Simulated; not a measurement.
# YPO4 (I4_1/amd): the host for defect calculations, part 3 of 3

Aim: the runs on the perfect crystal YPO4 (I4_1/amd) that a defect calculation needs first.

Plane-wave PAW DFT, LDA; single point of the host's primitive cell on a dense mesh (the session's first sound run).

So far: The starting structure; Primitive cell on a dense mesh; Self-consistent run; Defect free supercell relaxed from its symmetric sites.

## Step 5: Defect free supercell relaxed from displaced atoms

This step: plane-wave PAW DFT, LDA; relaxation of the defect-free supercell from random displacements, a test of the host's stability.

pristine.rattled/input.yaml, as its differences from pristine.symmetric/input.yaml of step 4:

```diff
@@ -212,6 +212,6 @@
   f_tol: 0.01
-  max_steps: 60
-  escape_saddle: false
+  max_steps: 120
+  random_displacement: { amplitude: 0.08, seed: 57 }
 checkpoint:
-  write: "../pristine.symmetric.run"
+  write: "../pristine.rattled.run"
   compress: false
```

Run with:

```bash
$ dft run input.yaml --threads 4 --pin off --max-ram 15073MiB --backend cpu --events-out ev --progress --plain --runs-dir out
```

Numbers of over 12 decimals in the logs are rounded to 6 here.

The program printed:

```text
[...]
Crystal: 192 atoms, lattice volume = 2213.004 Å³
Basis set: ecut = 420 eV, 43207 PW (Γ), exchange–correlation on 192×192×160 points (8 copies of the dense FFT grid, shifted against one another)
Bands: 832, of which v1, the nominal top of the filled ones, is band 640 counted from 1 (639 counted from 0)
Symmetry: 1 space group operations
k-points: 1
[...]
SCF iter   1: F=—  HF=-214427.932856 eV  |F-HF|=—  |Δ(HF+E_count)|=         —  Δρ=1.54e-2  dr2=4.42e0  ethr=1.77e-3  ⟨swp⟩=7.0  Hψ=4163  notcnv=0  defer=59
[...]
SCF iter   8: F=-214426.690374 eV  HF=-214426.690374 eV  |F-HF|=3.78e-10  |Δ(HF+E_count)|=   1.52e-6  Δρ=5.47e-6  dr2=5.51e-7  ethr=1.95e-10  ⟨swp⟩=5.0  Hψ=2499  notcnv=0
SCF 1 converged in 8 iterations: F = -214426.690374 eV  dr2 = 5.51e-7
[...]
relax step   1: F+E_penalty+E_count = -214426.69037405 eV  Δ(F+E_penalty+E_count) = +0.000e0 eV  max|allowed force component| = 7.960e0 eV/Å  Δτ_max = 0.0000 Å  (8 SCF iters, dr2 threshold 2.50e-6 eV, accepted)
[... the SCF cycles and remarks between the steps are left out from here to the last step ...]
relax step   2: F+E_penalty+E_count = -214438.95288334 eV  Δ(F+E_penalty+E_count) = -1.226e1 eV  max|allowed force component| = 4.565e0 eV/Å  Δτ_max = 0.1661 Å  (7 SCF iters, dr2 threshold 1.00e-4 eV, accepted)
relax step   3: F+E_penalty+E_count = -214444.86205742 eV  Δ(F+E_penalty+E_count) = -5.909e0 eV  max|allowed force component| = 1.225e-1 eV/Å  Δτ_max = 0.1032 Å  (7 SCF iters, dr2 threshold 1.00e-4 eV, accepted)
relax step   4: F+E_penalty+E_count = -214444.87866360 eV  Δ(F+E_penalty+E_count) = -1.661e-2 eV  max|allowed force component| = 5.024e-3 eV/Å  Δτ_max = 0.0170 Å  (6 SCF iters, dr2 threshold 9.37e-7 eV, accepted)
[...]
SCF iter   2: F=-214444.878664 eV  HF=-214444.878664 eV  |F-HF|=8.38e-9  |Δ(HF+E_count)|=   1.15e-7  Δρ=1.80e-6  dr2=8.02e-8  ethr=7.81e-12  ⟨swp⟩=3.0  Hψ=2667  notcnv=0
SCF 5 converged in 2 iterations: F = -214444.878664 eV  dr2 = 8.02e-8
relax step   5: F+E_penalty+E_count = -214444.87866389 eV  Δ(F+E_penalty+E_count) = -2.851e-7 eV  max|allowed force component| = 5.039e-3 eV/Å  Δτ_max = 0.0000 Å  (2 SCF iters, accepted)
SCF converged after 2 iterations
Free energy (F): -214444.878664 eV
[...]
Internal energy: -214444.878664 eV  (E = F + TS)
E sigma→0 (E₀):  -214444.878664 eV
Fermi energy:    9.871909 eV
[...]
--- Forces (eV/Å), atoms counted from 1 ---
  atom   1  Y     -0.00132659    -0.00157954    -0.00042450
  atom   2  Y      0.00136633    -0.00073436     0.00050972
  atom   3  Y      0.00142805     0.00107702    -0.00029780
  atom   4  Y     -0.00035288    -0.00100708    -0.00029956
  atom   5  P      0.00104466     0.00013905     0.00202726
  atom   6  P     -0.00096562    -0.00087097    -0.00276205
  atom   7  P     -0.00237681    -0.00260856     0.00015510
  atom   8  P      0.00071027     0.00134704    -0.00108829
  atom   9  O     -0.00029037    -0.00071037    -0.00040914
  atom  10  O     -0.00009461    -0.00017078    -0.00039221
  atom  11  O     -0.00088024    -0.00020349    -0.00040271
  atom  12  O     -0.00125753     0.00155356     0.00112527
  atom  13  O     -0.00042032    -0.00029041     0.00037841
  atom  14  O     -0.00105784    -0.00066482    -0.00100653
  atom  15  O      0.00018487     0.00096496    -0.00007180
  atom  16  O     -0.00026845     0.00044345     0.00064483
  atom  17  O      0.00062438    -0.00046432     0.00049245
  atom  18  O      0.00004466    -0.00010476     0.00013885
  atom  19  O     -0.00148733    -0.00147272    -0.00014496
  atom  20  O      0.00052100     0.00009728     0.00110385
  atom  21  O     -0.00089607     0.00148913     0.00014869
  atom  22  O      0.00140006    -0.00175634    -0.00014915
  atom  23  O     -0.00006572     0.00052666     0.00001900
  atom  24  O      0.00070479    -0.00064863    -0.00009583
  atom  25  Y      0.00093718     0.00065065     0.00090468
  atom  26  Y      0.00119434    -0.00028661     0.00088526
  atom  27  Y      0.00086505     0.00098533    -0.00048559
  atom  28  Y     -0.00048431    -0.00096132    -0.00056442
  atom  29  P      0.00024215     0.00075854    -0.00016161
  atom  30  P     -0.00337675    -0.00070860     0.00192661
  atom  31  P      0.00054800    -0.00033691    -0.00034665
  atom  32  P     -0.00104443    -0.00127348    -0.00202518
  atom  33  O      0.00033340    -0.00172338    -0.00058111
  atom  34  O     -0.00115908    -0.00146338    -0.00012685
  atom  35  O      0.00076018    -0.00069683    -0.00142277
  atom  36  O      0.00097844     0.00080987    -0.00028854
  atom  37  O      0.00127411    -0.00017427    -0.00041910
  atom  38  O     -0.00038406    -0.00070796     0.00224890
  atom  39  O      0.00040751     0.00125090    -0.00104736
  atom  40  O      0.00155234    -0.00113860     0.00033902
[...]
atom 181  O     -0.00111535    -0.00057150     0.00013565
  atom 182  O      0.00042511    -0.00024752     0.00048890
  atom 183  O      0.00124877    -0.00079099     0.00061242
  atom 184  O     -0.00065409     0.00006908     0.00003936
  atom 185  O     -0.00203159     0.00123354    -0.00033718
  atom 186  O     -0.00039517    -0.00103659     0.00016530
  atom 187  O     -0.00081738     0.00031798     0.00187180
  atom 188  O      0.00039869    -0.00002151     0.00035599
  atom 189  O     -0.00117984    -0.00140381     0.00224523
  atom 190  O     -0.00133501     0.00058571    -0.00065155
  atom 191  O      0.00035974     0.00026121     0.00006175
  atom 192  O     -0.00155777     0.00043807    -0.00001678
  max |Σ_I F_I| component: 1.66e-4 eV/Å
--- Relaxed structure (5 steps of the walk, 5 accepted, 0 SCFs on fresh bases) ---
  F+E_penalty+E_count = -214444.87866389 eV   max|allowed force component| = 5.039e-3 eV/Å
  atoms:
    - { symbol: Y, position: [-1.5369758017918408e-5, -0.000275, 0.000319] }
    - { symbol: Y, position: [0.249940, 0.249798, 0.250310] }
    - { symbol: Y, position: [-6.94109975925581e-5, 0.249723, 0.125319] }
    - { symbol: Y, position: [0.249970, -0.000214, 0.375332] }
    - { symbol: P, position: [-3.040903702435764e-5, 0.249704, 0.375318] }
    - { symbol: P, position: [0.249988, -0.000224, 0.125329] }
    - { symbol: P, position: [-1.6969486660135055e-5, -0.000274, 0.250319] }
    - { symbol: P, position: [0.249924, 0.249789, 0.000316] }
    - { symbol: O, position: [-9.22292164948285e-5, 0.411590, 0.169806] }
    - { symbol: O, position: [0.250006, 0.161645, 0.419819] }
    - { symbol: O, position: [0.088096, 0.249713, 0.294806] }
    - { symbol: O, position: [0.338120, -0.000268, 0.044820] }
    - { symbol: O, position: [0.161850, -0.000205, 0.044827] }
    - { symbol: O, position: [0.411822, 0.249743, 0.294815] }
    - { symbol: O, position: [-3.227145672801463e-5, 0.087856, 0.169815] }
    - { symbol: O, position: [0.249903, 0.337915, 0.419808] }
    - { symbol: O, position: [0.161788, 0.249748, 0.080812] }
    - { symbol: O, position: [0.411830, -0.000320, 0.330833] }
    - { symbol: O, position: [-1.6326053415096703e-5, 0.337842, 0.455816] }
    - { symbol: O, position: [0.250002, 0.087920, 0.205814] }
    - { symbol: O, position: [-1.440517422902329e-5, 0.161562, 0.455811] }
    - { symbol: O, position: [0.249804, 0.411668, 0.205812] }
    - { symbol: O, position: [0.088121, -0.000274, 0.330813] }
    - { symbol: O, position: [0.338062, 0.249842, 0.080816] }
    - { symbol: Y, position: [-2.9310977248490883e-5, -0.000312, 0.500315] }
    - { symbol: Y, position: [0.249928, 0.249781, 0.750308] }
    - { symbol: Y, position: [-5.284903693725426e-5, 0.249690, 0.625321] }
    - { symbol: Y, position: [0.249973, -0.000220, 0.875334] }
    - { symbol: P, position: [-7.067665060717894e-5, 0.249725, 0.875321] }
    - { symbol: P, position: [0.249966, -0.000239, 0.625331] }
    - { symbol: P, position: [-3.365998857360543e-5, -0.000310, 0.750322] }
    - { symbol: P, position: [0.249955, 0.249784, 0.500316] }
    - { symbol: O, position: [-0.000144, 0.411566, 0.669814] }
    - { symbol: O, position: [0.249987, 0.161653, 0.919819] }
    - { symbol: O, position: [0.088065, 0.249718, 0.794822] }
    - { symbol: O, position: [0.338098, -0.000278, 0.544831] }
    - { symbol: O, position: [0.161827, -0.000207, 0.544834] }
    - { symbol: O, position: [0.411800, 0.249723, 0.794789] }
    - { symbol: O, position: [-6.981546214974935e-5, 0.087825, 0.669824] }
    - { symbol: O, position: [0.249866, 0.337923, 0.919808] }
    - { symbol: O, position: [0.161819, 0.249706, 0.580816] }
    - { symbol: O, position: [0.411836, -0.000333, 0.830849] }
    - { symbol: O, position: [-4.951812836937746e-5, 0.337868, 0.955810] }
    - { symbol: O, position: [0.249991, 0.087896, 0.705835] }
    - { symbol: O, position: [-7.275961064760084e-5, 0.161596, 0.955829] }
    - { symbol: O, position: [0.249829, 0.411648, 0.705800] }
    - { symbol: O, position: [0.088101, -0.000261, 0.830827] }
    - { symbol: O, position: [0.338087, 0.249847, 0.580818] }
    - { symbol: Y, position: [-0.000128, 0.499718, 0.000301] }
    - { symbol: Y, position: [0.249950, 0.749785, 0.250334] }
    - { symbol: Y, position: [-5.817525369447962e-5, 0.749722, 0.125325] }
    - { symbol: Y, position: [0.249847, 0.499800, 0.375303] }
    - { symbol: P, position: [-5.1373531925178815e-5, 0.749691, 0.375326] }
    - { symbol: P, position: [0.249873, 0.499802, 0.125310] }
    - { symbol: P, position: [-0.000143, 0.499731, 0.250298] }
    - { symbol: P, position: [0.249941, 0.749776, 0.000334] }
    - { symbol: O, position: [-2.8457355518312034e-5, 0.911584, 0.169825] }
    - { symbol: O, position: [0.249946, 0.661652, 0.419825] }
    - { symbol: O, position: [0.088083, 0.749692, 0.294828] }
    - { symbol: O, position: [0.338010, 0.499736, 0.044817] }
    - { symbol: O, position: [0.161737, 0.499858, 0.044804] }
    - { symbol: O, position: [0.411814, 0.749726, 0.294829] }
    - { symbol: O, position: [-0.000183, 0.587861, 0.169795] }
    - { symbol: O, position: [0.249914, 0.837916, 0.419843] }
[...]
- { symbol: Y, position: [-0.000161, 0.499706, 0.500301] }
    - { symbol: Y, position: [0.249937, 0.749775, 0.750340] }
    - { symbol: Y, position: [-5.5337443912838646e-5, 0.749688, 0.625332] }
    - { symbol: Y, position: [0.249865, 0.499781, 0.875301] }
    - { symbol: P, position: [-6.387353251078197e-5, 0.749705, 0.875334] }
    - { symbol: P, position: [0.249850, 0.499781, 0.625298] }
    - { symbol: P, position: [-0.000147, 0.499707, 0.750302] }
    - { symbol: P, position: [0.249937, 0.749778, 0.500340] }
[...]
- { symbol: Y, position: [0.499977, -0.000320, 0.000325] }
    - { symbol: Y, position: [0.749956, 0.249716, 0.250300] }
    - { symbol: Y, position: [0.499943, 0.249687, 0.125308] }
    - { symbol: Y, position: [0.749973, -0.000279, 0.375304] }
    - { symbol: P, position: [0.499964, 0.249689, 0.375302] }
    - { symbol: P, position: [0.749985, -0.000291, 0.125315] }
    - { symbol: P, position: [0.499958, -0.000313, 0.250322] }
    - { symbol: P, position: [0.749934, 0.249747, 0.000293] }
[...]
- { symbol: Y, position: [0.499962, -0.000305, 0.500317] }
    - { symbol: Y, position: [0.749932, 0.249713, 0.750286] }
    - { symbol: Y, position: [0.499947, 0.249687, 0.625300] }
    - { symbol: Y, position: [0.749973, -0.000260, 0.875307] }
    - { symbol: P, position: [0.499927, 0.249685, 0.875303] }
    - { symbol: P, position: [0.749977, -0.000290, 0.625303] }
    - { symbol: P, position: [0.499955, -0.000307, 0.750323] }
    - { symbol: P, position: [0.749971, 0.249713, 0.500290] }
[...]
- { symbol: Y, position: [0.499879, 0.499673, 0.000298] }
    - { symbol: Y, position: [0.749944, 0.749723, 0.250316] }
    - { symbol: Y, position: [0.499943, 0.749682, 0.125318] }
    - { symbol: Y, position: [0.749851, 0.499723, 0.375292] }
    - { symbol: P, position: [0.499960, 0.749689, 0.375318] }
    - { symbol: P, position: [0.749861, 0.499717, 0.125285] }
    - { symbol: P, position: [0.499867, 0.499688, 0.250305] }
    - { symbol: P, position: [0.749940, 0.749751, 0.000320] }
[...]
- { symbol: Y, position: [0.499852, 0.499688, 0.500304] }
    - { symbol: Y, position: [0.749949, 0.749730, 0.750319] }
    - { symbol: Y, position: [0.499945, 0.749694, 0.625326] }
    - { symbol: Y, position: [0.749863, 0.499737, 0.875291] }
    - { symbol: P, position: [0.499958, 0.749671, 0.875316] }
    - { symbol: P, position: [0.749865, 0.499722, 0.625303] }
    - { symbol: P, position: [0.499857, 0.499696, 0.750298] }
    - { symbol: P, position: [0.749951, 0.749713, 0.500315] }
[...]
- { symbol: O, position: [0.661729, 0.499718, 0.544804] }
    - { symbol: O, position: [0.911801, 0.749717, 0.794831] }
    - { symbol: O, position: [0.499854, 0.587832, 0.669797] }
    - { symbol: O, position: [0.749949, 0.837876, 0.919806] }
    - { symbol: O, position: [0.661823, 0.749714, 0.580823] }
    - { symbol: O, position: [0.911728, 0.499722, 0.830815] }
    - { symbol: O, position: [0.499979, 0.837816, 0.955800] }
    - { symbol: O, position: [0.749860, 0.587854, 0.705810] }
    - { symbol: O, position: [0.499976, 0.661542, 0.955815] }
    - { symbol: O, position: [0.749987, 0.911580, 0.705812] }
    - { symbol: O, position: [0.587998, 0.499680, 0.830785] }
    - { symbol: O, position: [0.838092, 0.749689, 0.580810] }
```

Run time: 4.2 min. Hardware: 4 threads of Arm Neoverse V1, shared host; peak memory 4.1 GiB.

Step by step:

```csv
step,energy less that of the first step (eV),largest force component (eV/Å)
1,0.0000,7.9596
2,-12.2625,4.5653
3,-18.1717,0.1225
4,-18.1883,0.0050
5,-18.1883,0.0050
```

The relaxation ends 95 meV an atom lower than the displaced start, with a largest force component of 0.0050 eV/Å.

## Step 6: What came out

| Property | Result |
| --- | --- |
| supercell relaxed in its symmetry less the displaced and relaxed one | 0.000 eV |
| energy an atom at the zone centre alone less that on the dense mesh | 0.001 eV |

What this shows: Step 5: The energy fell by 18.188 eV from the randomly displaced start; the atoms end within 0.005 Å of the sites as typed, once the mean shift is taken out. The displaced cell ends within 0.01 eV of the symmetric one relaxed in its symmetry, so no lower structure shows in this supercell. All at zero temperature.

[Logs are printed without paths, hosts, clocks, repeated set-up lines and the standing remarks that a program may print on its own settings, such as how far it seeks lower states.]

[Hosts, paths, dates, database ids (printed as entryN), source tags and the programs' standing remarks are cut or masked in the printed files.]

[Runs of the host that timed out are not shown.]

[For some hosts the program warned that the k-mesh of the response run may be too coarse for force constants and the static dielectric constant; such warnings are not always shown.]
